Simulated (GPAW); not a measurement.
# Near-edge structure at the Mg K edge of Mg on a Li site in LiB, part 2 of 3

What would an atomic-resolution core-loss or X-ray measurement see at and around this defect? System: Mg on a Li site in LiB.

GPAW 26.7.0; X-ray absorption from dipole matrix elements to empty bands, plane-wave PAW LDA.

So far. Step 3 (Ground state of the crystal): The mesh shows no gap, so the system is treated as a metal and the core electron is put at the Fermi level (neutral cell).

## Step 5: Spectrum with XCH, Mg atom 13

The holes are 6.9 Å apart. In GPAW the data set carries the hole's charge, so charge=0 means a charged cell and charge=-1 a neutral one. The excited electron is kept in the cell, where it fills the lowest empty states and screens the hole. After the field has converged, empty bands are computed with the density fixed and the dipole matrix elements are summed.

The absorber has 3 B at 2.32 Å (trigonal planar; the defect atom itself).

Contents of xas.py:

```python
import numpy as np
from ase import Atoms
from ase.parallel import parprint, paropen
from gpaw import GPAW, PW, FermiDirac, Mixer, MixerDif, setup_paths
from gpaw.test import gen
setup_paths.insert(0, '.')
gen('Mg', name='fch1s', xcname='LDA', corehole=(1, 0, 1), write_xml=True)
from gpaw.mpi import world
world.barrier()

atoms = Atoms('B12MgLi11',
    cell=[[0, -6.94501075, 0],
     [6.01455574, -3.47250537, 0],
     [-2.00485191, 3.47250537, 6.19076044]],
    scaled_positions=[[0.1255091, 0.1244909, 0.375],
     [0.4578243, 0.4583333, 0.375],
     [0.2916666, 0.2934802, 0.875],
     [0.7916667, 0.7921757, 0.375],
     [0.6268135, 0.6231865, 0.875],
     [0.9565198, 0.9583334, 0.875],
     [0.0327764, 0.0501146, 0.1248815],
     [0.3834479, 0.3753239, 0.1248815],
     [0.1998854, 0.2172236, 0.6251184],
     [0.7086572, 0.6994431, 0.1248815],
     [0.5505569, 0.5413428, 0.6251185],
     [0.8746761, 0.8665521, 0.6251185],
     [0.7916666, 0.4583334, 0.375],
     [0.1256761, 0.7923427, 0.3770282],
     [0.957361, 0.6240277, 0.872083],
     [0.4576573, 0.1243239, 0.3729718],
     [0.2916666, 0.9583333, 0.875],
     [0.6259723, 0.292639, 0.877917],
     [0.7046415, 0.0262375, 0.1142927],
     [0.0500804, 0.3713082, 0.1142927],
     [0.8786918, 0.1999196, 0.6357073],
     [0.3595708, 0.7167471, 0.1142927],
     [0.2237625, 0.5453585, 0.6357073],
     [0.533253, 0.8904292, 0.6357073]],
    magmoms=[0.0, 0.0, 0.0, 0.0, 0.0, 0.0, 0.0, 0.0, 0.0, 0.0, 0.0, 0.0, 0.5, 0.0, 0.0, 0.0, 0.0, 0.0, 0.0, 0.0, 0.0, 0.0, 0.0, 0.0],
    pbc=True)
atoms.calc = calc = GPAW(legacy_gpaw=True, mode=PW(450), xc='LDA', setups={12: 'fch1s'},
    kpts={'size': (3, 3, 3), 'gamma': True}, occupations=FermiDirac(0.1),
    charge=-1, mixer=MixerDif(0.05, 8, 50), maxiter=150,
    convergence={'density': 0.0001}, txt='scf.txt')
energy = atoms.get_potential_energy() + calc.get_reference_energy()
ef = calc.get_fermi_level()
out = dict(energy=energy, fermi=ef, forces=atoms.get_forces().tolist(), magmoms=atoms.get_magnetic_moments().tolist())
parprint(f'all-electron energy {energy:.4f} eV, Fermi level {ef:.4f} eV')
ev = np.array([[calc.get_eigenvalues(k, s) for k in range(len(calc.get_ibz_k_points()))] for s in range(calc.get_number_of_spins())])
out['homo'], out['lumo'], out['counts'] = ev[ev < ef].max(), ev[ev > ef].min(), sorted(set((ev < ef).sum((0, 2)).tolist()))
out['filled'] = (ev[:, 0] < ef).sum(1).tolist()

from ase.units import Ha
from gpaw.xas import dipole_matrix_elements
nb = int(calc.get_number_of_electrons() / 2) + 122
top, nb = nb, nb + 8 + nb // 12
nscf = calc.fixed_density(kpts={'size': (3, 3, 3), 'gamma': True}, nbands=nb,
    convergence={'bands': top, 'eigenstates': 1e-5}, maxiter=60, txt='nscf.txt')
cell = atoms.cell.array
ops = [cell.T @ U.T @ np.linalg.inv(cell.T) for U in nscf.wfs.kd.symmetry.op_scc]
E = np.arange(-6, 28, 0.1)
fwhm = np.interp(E, [4, 25], [0.9, 3.5])
Y, X, zero, highest = 0, 0, 1e9, 1e9
for spin in range(nscf.get_number_of_spins()):
    wfs = nscf.wfs
    A = dipole_matrix_elements(wfs.setups[12])
    eps = np.zeros((wfs.kd.nibzkpts, nb))
    d = np.zeros((3, A.shape[1], wfs.kd.nibzkpts, nb), complex)
    for kpt in wfs.kpt_u:
        if kpt.s == spin and 12 in kpt.P_ani:
            eps[kpt.k] = kpt.eps_n * Ha
            d[:, :, kpt.k] = (kpt.weight * wfs.nspins / 2) ** 0.5 * np.inner(A, kpt.P_ani[12])
    world.sum(eps)
    world.sum(d)
    T = np.einsum('amkn,bmkn->abkn', d, d.conj()).real
    T = sum(np.einsum('ai,ijkn,bj->abkn', R, T, R) for R in ops) / len(ops)
    empty = eps > ef
    zero, highest = min(zero, eps[empty].min()), min(highest, eps[:, top - 1].min())
    lines = [(eps, T, empty)] if spin == 0 else lines + [(eps, T, empty)]
for eps, T, empty in lines:
    f = np.einsum('aakn->akn', T).reshape(3, -1)
    x = eps.ravel() - zero
    w = np.interp(x, E, fwhm) / 2.35482
    g = np.exp(-0.5 * ((E[:, None] - x) / w) ** 2) / (w * (2 * np.pi) ** 0.5)
    Y = Y + (f * empty.ravel()) @ g.T
    X = X + (f * ~empty.ravel()) @ g.T
out.update(E=E.round(2).tolist(), xas=Y.tolist(), xes=X.tolist(), zero=zero, valid=highest - zero, nk=len(eps), nb=nb)
for i in range(0, len(E), 10):
    parprint(f'{E[i]:7.2f}', *(f'{v:10.3e}' for v in Y[:, i]))
import json
with paropen('out.json', 'w') as f:
    json.dump(out, f)
```

Command:

```
$ OMP_NUM_THREADS=1 mpirun -n 4 gpaw python xas.py
```

Numbers of over 12 decimals in the logs are rounded to 6 here.

The log of the run:

```text
Input parameters:
  charge: -1
  convergence: {density: 0.0001}
  kpts: {gamma: True,
         size: (3, 3, 3)}
  maxiter: 150
  mixer: {backend: pulay,
          beta: 0.05,
          method: difference,
          nmaxold: 8,
          weight: 50}
  mode: {ecut: 450.000000,
         name: pw}
  occupations: {fixmagmom: False,
                name: fermi-dirac,
                width: 0.1}
  setups: {12: fch1s}

Initialize ...

[... PAW data sets ...]

Reference energy: -14258.504221  # eV

Spin-polarized calculation.
Initial magnetic moment: 0.500000

[... convergence settings ...]
Symmetries present (total): 1
  [... symmetry matrices ...]

27 k-points: 3 x 3 x 3 Monkhorst-Pack grid
14 k-points in the irreducible part of the Brillouin zone
       k-points in crystal coordinates                weights
   0:     0.00000000    0.00000000    0.00000000          1/27
   1:     0.00000000    0.00000000    0.33333333          2/27
   2:     0.00000000    0.33333333   -0.33333333          2/27
   3:     0.00000000    0.33333333    0.00000000          2/27
   4:     0.00000000    0.33333333    0.33333333          2/27
   5:     0.33333333   -0.33333333   -0.33333333          2/27
   6:     0.33333333   -0.33333333    0.00000000          2/27
   7:     0.33333333   -0.33333333    0.33333333          2/27
   8:     0.33333333    0.00000000   -0.33333333          2/27
   9:     0.33333333    0.00000000    0.00000000          2/27
          ...
  13:     0.33333333    0.33333333    0.33333333          2/27

Wave functions: Plane wave expansion
  Cutoff energy: 450.000 eV
  Number of coefficients (min, max): 5584, 5618
  Pulay-stress correction: 0.000000 eV/Ang^3 (de/decut=0.000000)
  Using FFTW library
  Wavefunction extrapolation:
    Improved wavefunction reuse through dual PAW basis

Occupation numbers: Fermi-Dirac:
  width: 0.1000  # eV

Eigensolver
   Davidson(niter=2)

Densities:
  Coarse grid: 35*35*40 grid
  Fine grid: 70*70*80 grid
  Total Charge: 0.000000

Density mixing:
  Method: difference
  Backend: pulay
  Linear mixing parameter: 0.05
  old densities: 8
  Width of damping distribution: 1.1
  Damping of long wavelength oscillations: 50

[... Hamiltonian set-up ...]
Number of atoms: 24
Number of atomic orbitals: 100
Number of bands in calculation: 40
Number of valence electrons: 58
Bands to converge: occupied

... initialized

Initializing position-dependent things.

Density initialized from atomic densities
Creating initial wave functions:
  40 bands from LCAO basis set

            B
          Li        Li
            B B Li

            BLi  B
         Lii       Lii
            B B  B
             Mg Li
              B  B
         Li        Li
                 B

Atomic positions and initial magnetic moments

Positions:
   0 B     -0.003062   -0.001768    2.321535    ( 0.0000,  0.0000,  0.0000)
   1 B      2.004852   -3.468970    2.321535    ( 0.0000,  0.0000,  0.0000)
   2 B      0.010908   -0.006297    5.416915    ( 0.0000,  0.0000,  0.0000)
   3 B      4.012765   -6.946779    2.321535    ( 0.0000,  0.0000,  0.0000)
   4 B      1.993945   -3.478803    5.416915    ( 0.0000,  0.0000,  0.0000)
   5 B      4.009704   -6.932416    5.416915    ( 0.0000,  0.0000,  0.0000)
   6 B      0.051048    0.031996    0.773111    ( 0.0000,  0.0000,  0.0000)
[...]
21 Li     4.081775   -4.589249    0.707559    ( 0.0000,  0.0000,  0.0000)
  22 Li     2.005590   -1.240296    3.935512    ( 0.0000,  0.0000,  0.0000)
  23 Li     4.081037   -4.587971    3.935512    ( 0.0000,  0.0000,  0.0000)

Unit cell:
           periodic     x           y           z      points  spacing
  1. axis:    yes    0.000000   -6.945011    0.000000    35     0.1635
  2. axis:    yes    6.014556   -3.472505    0.000000    35     0.1635
  3. axis:    yes   -2.004852    3.472505    6.190760    40     0.1548

[...]
1 B  ( 0.000000,  0.000000,  0.000555)
   2 B  ( 0.000000,  0.000000, -0.000574)
   3 B  ( 0.000000,  0.000000,  0.000555)
   4 B  ( 0.000000,  0.000000, -0.000574)
   5 B  ( 0.000000,  0.000000, -0.000574)
   6 B  ( 0.000000,  0.000000,  0.000675)
   7 B  ( 0.000000,  0.000000,  0.000675)
   8 B  ( 0.000000,  0.000000,  0.000675)
   9 B  ( 0.000000,  0.000000,  0.000675)
  10 B  ( 0.000000,  0.000000,  0.000675)
  11 B  ( 0.000000,  0.000000,  0.000675)
  12 Mg ( 0.000000,  0.000000, -0.023148)
  13 Li ( 0.000000,  0.000000,  0.000128)
  14 Li ( 0.000000,  0.000000, -0.000116)
  15 Li ( 0.000000,  0.000000,  0.000128)
  16 Li ( 0.000000,  0.000000, -0.000218)
  17 Li ( 0.000000,  0.000000, -0.000116)
  18 Li ( 0.000000,  0.000000,  0.000360)
  19 Li ( 0.000000,  0.000000,  0.000360)
  20 Li ( 0.000000,  0.000000,  0.000360)
  21 Li ( 0.000000,  0.000000,  0.000360)
  22 Li ( 0.000000,  0.000000,  0.000360)
  23 Li ( 0.000000,  0.000000,  0.000360)

Energy contributions relative to reference atoms: (reference = -14258.504221)

Kinetic:       +113.783824
Potential:      -95.666136
External:        +0.000000
XC:            -155.539335
Entropy (-ST):   -0.116263
Local:           -0.244394
SIC:             +0.000000
--------------------------
Free energy:   -137.782304
Extrapolated:  -137.724172

Spin contamination: 0.300570 electrons
Showing only first 2 kpts
                      Up                     Down
 Kpt  Band  Eigenvalues  Occupancy  Eigenvalues  Occupancy
  0    27      4.97654    0.00040      4.96819    0.00044
  0    28      5.00175    0.00031      4.96819    0.00044
  0    29      5.07887    0.00014      5.08263    0.00014
  0    30      5.07887    0.00014      5.08263    0.00014

  1    27      3.03741    0.99999      3.03697    0.99999
  1    28      3.25276    0.99992      3.21272    0.99995
  1    29      3.63381    0.99634      3.63612    0.99625
  1    30      5.26788    0.00002      5.23524    0.00003

Fermi level: 4.19445

No gap
No difference between direct/indirect transitions

Forces in eV/Ang:
  0 B     0.69850    0.40328   -0.00001
  1 B     0.00000   -0.80656    0.00000
  2 B    -0.01989    0.01148   -0.00001
  3 B    -0.69850    0.40328    0.00000
  4 B     0.01989    0.01148    0.00000
  5 B    -0.00000   -0.02296    0.00000
  6 B     0.11715    0.06838   -0.24625
[...]
21 Li   -0.01125    0.00657   -0.05262
 22 Li   -0.01132    0.00646    0.05261
 23 Li    0.00007   -0.01303    0.05262
Scalar-relativistic atomic LDA calculation for Mg (Magnesium, Z=12)
Core hole in 1s state (1s occupation: 1.0)
450 radial gridpoints.
|------------------------------------------------|
|------------------------------------------------|
[... the atom generator's iteration count ...]

Energy contributions:
-------------------------
Kinetic:     +150.936470
XC:           -12.517816
Potential:   -289.511143
-------------------------
Total:       -151.092490

state      eigenvalue         ekin         rmax
-----------------------------------------------
1s^1.0 :   -50.674449    69.724812        0.084
2s^2.0 :    -4.035788    10.031038        0.518
2p^6.0 :    -2.903993     9.772171        0.430
3s^2.0 :    -0.536168     1.258278        2.050
3p^0.0 :    -0.343172     0.932201        2.381
-----------------------------------------------
(units: Bohr and Hartree)

Generating PAW setup
Kinetic energy of the core from tauc = 69.854286
Cutoffs:
rc(s)=2.060
rc(p)=2.050
rc(d)=1.960
rc(vbar)=2.000
rc(comp)=1.950
rc(nct)=2.060

Kinetic energy of the core states: 69.724812
Charge: 1.0
Core electrons: 1.0
Valence electrons: 10.0
Pseudo-core charge: 0.000000
Shape function alpha=2.630
Pseudo-electron charge 2.585279
state    eigenvalue         norm
--------------------------------
2s(2) :    -4.035788     0.092931
3s(2) :    -0.536168     1.052414
2p(6) :    -2.903993     0.049098
3p(0) :    -0.343172     1.000690
*d    :     0.000000
--------------------------------

Diagonalizing with gridspacing h=0.050

state   all-electron     PAW
-------------------------------
2s:      -4.035788    -4.036322
2p:      -2.903993    -2.904657
*d:                   -0.118527
*f:                   -0.020612
-------------------------------
all-electron energy -14396.2284 eV, Fermi level 4.1944 eV
  -6.00  6.361e-60  6.361e-60  2.819e-60
  -5.00  1.491e-43  1.491e-43  8.084e-44
  -4.00  3.729e-30  3.729e-30  2.479e-30
  -3.00  9.966e-20  9.966e-20  8.140e-20
  -2.00  2.853e-12  2.853e-12  2.884e-12
  -1.00  8.987e-08  8.987e-08  1.184e-07
  -0.00  4.170e-06  4.170e-06  9.925e-06
[...]
25.00  9.594e-06  9.594e-06  1.366e-05
  26.00  1.101e-05  1.101e-05  1.474e-05
  27.00  1.190e-05  1.188e-05  1.490e-05
[key lines of the parts left out:]
Converged after 19 iterations.
Dipole moment: (0.709544, -1.885507, -0.641597) |e|*Ang
```

Elapsed: 3.8 min, on 4 MPI ranks of Arm Neoverse V2, shared host; peak memory 0.66 GiB.

The Mg K spectrum, Mg atom 13, excited-electron core hole (neutral cell) (energy from the lowest empty level; intensity scaled to a mean of 1 over the first 20 eV):

```csv
E (eV),isotropic,ε ∥ x,ε ∥ z
-2.00,0.00,0.00,0.00
-1.25,0.00,0.00,0.00
-0.50,0.09,0.07,0.12
0.25,0.43,0.26,0.77
1.00,0.51,0.28,0.98
1.75,0.55,0.45,0.76
2.50,1.32,1.38,1.22
3.25,1.55,1.68,1.28
4.00,1.61,1.61,1.62
4.75,1.39,1.32,1.53
5.50,1.08,1.06,1.10
6.25,1.01,1.12,0.78
7.00,0.91,1.09,0.55
7.75,1.00,1.08,0.83
8.50,1.14,0.80,1.84
9.25,1.25,0.71,2.33
10.00,1.45,1.01,2.32
10.75,1.78,1.63,2.09
11.50,1.83,2.08,1.34
12.25,1.53,1.91,0.78
13.00,1.20,1.51,0.57
13.75,0.91,1.15,0.43
14.50,0.73,0.95,0.28
15.25,0.62,0.84,0.18
16.00,0.50,0.68,0.15
16.75,0.41,0.52,0.20
17.50,0.40,0.45,0.31
18.25,0.47,0.48,0.45
19.00,0.56,0.55,0.56
19.75,0.62,0.62,0.62
20.50,0.63,0.63,0.62
21.25,0.60,0.59,0.63
22.00,0.57,0.52,0.66
22.75,0.54,0.46,0.70
23.50,0.54,0.45,0.71
```

Main maxima below 23 eV (height): 2.9 eV (1.68), 4.2 eV (1.64), 11.2 eV (1.87) and 20.3 eV (0.63). A K edge sees empty p states on the absorber.

The total-energy difference is 1295.00 eV. The tabulated edge of the element is 1303 eV. The functional leaves an error in such absolute values: in the free atom LDA prices this hole 6.5 eV below PBE (computed apart), and PBE is itself good to a few eV.

## Step 6: Cell without a hole, the energy reference

The absorbing element, whose data set is made anew, changes for the next run, so it gets a reference energy of its own.

Contents of scf.py:

```python
import numpy as np
from ase import Atoms
from ase.parallel import parprint, paropen
from gpaw import GPAW, PW, FermiDirac, Mixer, MixerDif, setup_paths
from gpaw.test import gen
setup_paths.insert(0, '.')
gen('B', name='nch1s', xcname='LDA', corehole=(1, 0, 0), write_xml=True)
from gpaw.mpi import world
world.barrier()

atoms = Atoms('B12MgLi11',
    cell=[[0, -6.94501075, 0],
     [6.01455574, -3.47250537, 0],
     [-2.00485191, 3.47250537, 6.19076044]],
    scaled_positions=[[0.1255091, 0.1244909, 0.375],
     [0.4578243, 0.4583333, 0.375],
     [0.2916666, 0.2934802, 0.875],
     [0.7916667, 0.7921757, 0.375],
     [0.6268135, 0.6231865, 0.875],
     [0.9565198, 0.9583334, 0.875],
     [0.0327764, 0.0501146, 0.1248815],
     [0.3834479, 0.3753239, 0.1248815],
     [0.1998854, 0.2172236, 0.6251184],
     [0.7086572, 0.6994431, 0.1248815],
     [0.5505569, 0.5413428, 0.6251185],
     [0.8746761, 0.8665521, 0.6251185],
     [0.7916666, 0.4583334, 0.375],
     [0.1256761, 0.7923427, 0.3770282],
     [0.957361, 0.6240277, 0.872083],
     [0.4576573, 0.1243239, 0.3729718],
     [0.2916666, 0.9583333, 0.875],
     [0.6259723, 0.292639, 0.877917],
     [0.7046415, 0.0262375, 0.1142927],
     [0.0500804, 0.3713082, 0.1142927],
     [0.8786918, 0.1999196, 0.6357073],
     [0.3595708, 0.7167471, 0.1142927],
     [0.2237625, 0.5453585, 0.6357073],
     [0.533253, 0.8904292, 0.6357073]],
    magmoms=[0.0, 0.0, 0.0, 0.0, 0.0, 0.0, 0.0, 0.0, 0.0, 0.0, 0.0, 0.0, 0.5, 0.0, 0.0, 0.0, 0.0, 0.0, 0.0, 0.0, 0.0, 0.0, 0.0, 0.0],
    pbc=True)
atoms.calc = calc = GPAW(legacy_gpaw=True, mode=PW(450), xc='LDA', setups={3: 'nch1s'},
    kpts={'size': (3, 3, 3), 'gamma': True}, occupations=FermiDirac(0.1),
    charge=0, mixer=MixerDif(0.05, 8, 50), maxiter=150,
    convergence={'density': 0.0001}, txt='scf.txt')
energy = atoms.get_potential_energy() + calc.get_reference_energy()
ef = calc.get_fermi_level()
out = dict(energy=energy, fermi=ef, forces=atoms.get_forces().tolist(), magmoms=atoms.get_magnetic_moments().tolist())
parprint(f'all-electron energy {energy:.4f} eV, Fermi level {ef:.4f} eV')
ev = np.array([[calc.get_eigenvalues(k, s) for k in range(len(calc.get_ibz_k_points()))] for s in range(calc.get_number_of_spins())])
out['homo'], out['lumo'], out['counts'] = ev[ev < ef].max(), ev[ev > ef].min(), sorted(set((ev < ef).sum((0, 2)).tolist()))
out['filled'] = (ev[:, 0] < ef).sum(1).tolist()
import json
with paropen('out.json', 'w') as f:
    json.dump(out, f)
```

Command:

```
$ OMP_NUM_THREADS=1 mpirun -n 4 gpaw python scf.py
```

The log of the run:

```text
Input parameters:
  convergence: {density: 0.0001}
  kpts: {gamma: True,
         size: (3, 3, 3)}
  maxiter: 150
  mixer: {backend: pulay,
          beta: 0.05,
          method: difference,
          nmaxold: 8,
          weight: 50}
  mode: {ecut: 450.000000,
         name: pw}
  occupations: {fixmagmom: False,
                name: fermi-dirac,
                width: 0.1}
  setups: {3: nch1s}

Initialize ...

[...]
--------------------------------
2s(2) :    -0.344821     1.005361
*s    :     0.655179
2p(1) :    -0.136481     0.982498
*p    :     0.863519
*d    :     0.000000
--------------------------------

Diagonalizing with gridspacing h=0.050

state   all-electron     PAW
-------------------------------
2s:      -0.344821    -0.345234
2p:      -0.136481    -0.136840
*d:                    0.041809
*f:                    0.072211
-------------------------------
all-electron energy -15691.2311 eV, Fermi level 3.8422 eV
[key lines of the parts left out:]
Converged after 18 iterations.
Dipole moment: (0.646348, -1.578612, -0.500276) |e|*Ang
Free energy:   -116.984360
Fermi level: 3.84216
```

Run time: 58 s. Hardware: 4 MPI ranks; peak memory 0.43 GiB.

Reference energy: -15691.231 eV with the cores included.

[end of part 2 of 3]

[Banner, clock and machine lines of the logs are left out without a mark of their own.]

[Logs are printed without paths, hosts, clocks, repeated set-up lines and the standing remarks that a program may print on its own settings, such as how far it seeks lower states.]

[Hosts, paths, dates, database ids (printed as entryN), source tags and the programs' standing remarks are cut or masked in the printed files.]

[Lists of maxima count a maximum above −3 eV only where it reaches 4 % of the highest in the window and stands out from its surroundings by 2 % of it (1.5 % where it reaches 55 %); shoulders and weaker maxima are passed over, and of the rest the first, up to two pre-edge ones and the few strongest are named.]
